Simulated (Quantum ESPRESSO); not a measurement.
**PrSF: parallel and opposed starts**

Wanted: the moments of PrSF and the energy of each order that was tried.

Main program and level: Quantum ESPRESSO 7.5; PBE; plane waves with SSSP 1.3 efficiency PBE potentials, no spin-orbit coupling.

Report form: the programs' logs are mostly left out.

## (1) The structure

Symmetry: P4/nmm, No. 129, tetragonal system. The conventional cell has a = 3.963 Å, b = 3.963 Å, c = 6.927 Å, α = 90.00°, β = 90.00°, γ = 90.00°. Nearest to Pr lie 4 F at 2.54 Å and 5 S at 2.90 to 2.92 Å. S has 5 Pr at 2.90 to 2.92 Å nearest. Nearest to F lie 4 Pr at 2.54 Å. Farther neighbours and most contacts between anions are not listed.

The cell comes from the Crystallography Open Database.

## (2) Start 1: ferro ++

The signs are those of the starting moments on the seeded atoms, the atoms that are given a moment.

ASE passes magmoms on as starting_magnetization. pw.x reads values of 1 or more as Bohr magnetons; where all are smaller, it reads them as fractions of the valence charge.

File pw.py:

```python
from ase import Atoms
from ase.calculators.espresso import Espresso, EspressoProfile

atoms = Atoms(['Pr', 'Pr', 'S', 'S', 'F', 'F'],
    cell=[[3.9627, 0.0, 0.0],
         [0.0, 3.9627, 0.0],
         [0.0, 0.0, 6.9273]],
    scaled_positions=[[0.5, 0.0, 0.23031],
         [0.0, 0.5, 0.76969],
         [0.5, 0.0, 0.6496],
         [0.0, 0.5, 0.3504],
         [0.0, 0.0, 0.0],
         [0.5, 0.5, 0.0]],
    pbc=True,
    magmoms=[2.0, 2.0, 0.0, 0.0, 0.0, 0.0])
input_data = {
    'control': {'calculation': 'scf', 'prefix': 'pwscf', 'outdir': './tmp', 'disk_io': 'nowf'},
    'system': {'ecutwfc': 50.0, 'ecutrho': 400.0, 'nbnd': 38, 'occupations': 'smearing', 'smearing': 'fd', 'degauss': 0.00734986, 'nspin': 2},
    'electrons': {'conv_thr': 1.2e-08, 'electron_maxstep': 150, 'mixing_beta': 0.3},
}
atoms.calc = Espresso(
    profile=EspressoProfile(command='mpirun -n 2 pw.x -nk 2', pseudo_dir='pseudo'),
    pseudopotentials={'F': 'f_pbe_v1.4.uspp.F.UPF', 'Pr': 'Pr.paw.z_13.atompaw.wentzcovitch.v1.2.upf', 'S': 's_pbe_v1.4.uspp.F.UPF'},
    input_data=input_data,
    kpts=(6, 6, 6),
    koffset=(0, 0, 0))
atoms.get_potential_energy()
energy = atoms.calc.results['free_energy']
print(f'free energy: {energy:.6f} eV')
print('site moments (muB):', atoms.get_magnetic_moments().round(3))
```

The run is started by

```bash
$ OMP_NUM_THREADS=1 python3 pw.py > pw.log
```

Wall time 4.4 min (2 MPI ranks of Intel Xeon Platinum 8375C at 2.90GHz (Ice Lake), shared host); peak memory 1.4 GiB; 8.9 min of CPU time.

Spin moment in the atom's sphere by atom:

```
atom  spin moment in the atom's sphere (μB)
 Pr1                                   1.95
 Pr2                                   1.95
  S3                                  -0.06
  S4                                  -0.06
  F5                                   0.00
  F6                                   0.00
```

This step gave:

```yaml
smearing_term_ts: 0.3512 eV
magnetization: 4 μB
absolute_magnetization: 4.269 μB
final_state: ferromagnetic
```

## (3) Run 2 (antiferro +−)

pw.py: that of step 2 with these lines changed.

```diff
@@ -14,6 +14,6 @@
     pbc=True,
-    magmoms=[2.0, 2.0, 0.0, 0.0, 0.0, 0.0])
+    magmoms=[2.0, -2.0, 0.0, 0.0, 0.0, 0.0])
 input_data = {
     'control': {'calculation': 'scf', 'prefix': 'pwscf', 'outdir': './tmp', 'disk_io': 'nowf'},
-    'system': {'ecutwfc': 50.0, 'ecutrho': 400.0, 'nbnd': 38, 'occupations': 'smearing', 'smearing': 'fd', 'degauss': 0.00734986, 'nspin': 2},
+    'system': {'ecutwfc': 50.0, 'ecutrho': 400.0, 'nbnd': 36, 'occupations': 'smearing', 'smearing': 'fd', 'degauss': 0.00734986, 'nspin': 2},
     'electrons': {'conv_thr': 1.2e-08, 'electron_maxstep': 150, 'mixing_beta': 0.3},
```

The run is started by

```bash
$ OMP_NUM_THREADS=1 python3 pw.py > pw.log
```

The job ended after 8.8 min (2 MPI ranks; peak memory 1.4 GiB).

Spin moment in the atom's sphere by atom:

```
atom  spin moment in the atom's sphere (μB)
 Pr1                                   1.95
 Pr2                                  -1.95
  S3                                   0.03
  S4                                  -0.03
  F5                                   0.00
  F6                                   0.00
```

This step gave:

| Quantity | Value |
| --- | --- |
| smearing term TS | 0.3503 eV |
| magnetization | 0 μB |
| absolute magnetization | 4.217 μB |
| final state | antiferromagnetic |

## (4) Run 3, typed as no spin polarisation

pw.py: that of step 3 with these lines changed.

```diff
@@ -13,7 +13,6 @@
          [0.5, 0.5, 0.0]],
-    pbc=True,
-    magmoms=[2.0, -2.0, 0.0, 0.0, 0.0, 0.0])
+    pbc=True)
 input_data = {
     'control': {'calculation': 'scf', 'prefix': 'pwscf', 'outdir': './tmp', 'disk_io': 'nowf'},
-    'system': {'ecutwfc': 50.0, 'ecutrho': 400.0, 'nbnd': 36, 'occupations': 'smearing', 'smearing': 'fd', 'degauss': 0.00734986, 'nspin': 2},
+    'system': {'ecutwfc': 50.0, 'ecutrho': 400.0, 'nbnd': 36, 'occupations': 'smearing', 'smearing': 'fd', 'degauss': 0.00734986},
     'electrons': {'conv_thr': 1.2e-08, 'electron_maxstep': 150, 'mixing_beta': 0.3},
@@ -29,2 +28 @@
 print(f'free energy: {energy:.6f} eV')
-print('site moments (muB):', atoms.get_magnetic_moments().round(3))
```

The run is started by

```bash
$ OMP_NUM_THREADS=1 python3 pw.py > pw.log
```

The job ended after 2.4 min (2 MPI ranks; peak memory 1.3 GiB; 4.8 min of CPU time).

This step gave:

- smearing term TS: 0.9471 eV
- final state: non-magnetic (no spin polarisation)

## (5) Energies of the orders

An order is kept where moments of 0.15 μB or more survive with the typed signs; meshes match where a doubled cell samples the same k points as the first cell.

Orders:

```
               start        final state  typed order kept  energy over the lowest (meV a seeded atom)  largest site moment (μB)  net moment (μB a cell of the first run)  mesh matched  CPU time (s)
            ferro ++      ferromagnetic               yes                                           0                     1.951                                        4           yes         531.2
        antiferro +-  antiferromagnetic               yes                                       3.177                     1.951                                        0           yes          1056
no spin polarisation       non-magnetic                 -                                       692.3                         0                                        0           yes         285.4
```

## (6) Outcome

| Property | Result |
| --- | --- |
| lowest state found | ferromagnetic (from ferro ++) |
| largest site moment | 1.95 μB |
| next state with moments | antiferromagnetic, 3.18 meV a seeded atom higher |
| state without moments | 692 meV a seeded atom higher |

Forming the moments gains more than four times the spread of the orders, as local moments do. This is the lowest of 3 collinear or spinless starts, no proof of the ground state. Open 4f shells have many stationary orbital fillings, so the state need not be the lowest, and spin-only moments miss the orbital part. Without a U the 4f states are treated as itinerant, which they seldom are. Energies are free energies at an electronic temperature of 1160 K, which lowers moments and differences where the moments are itinerant.

[Logs and program files are shortened in this print: banners, set-up blocks, solver, clock and traceback lines can be left out without a mark of their own.]

[Logs are printed without paths, hosts, clocks, repeated set-up lines and the standing remarks that a program may print on its own settings, such as how far it seeks lower states.]

[Hosts, paths, dates, database ids (printed as entryN), source tags and the programs' standing remarks are cut or masked in the printed files.]

[Where a cell is said to come from a database of computed structures, the database is the Materials Project.]
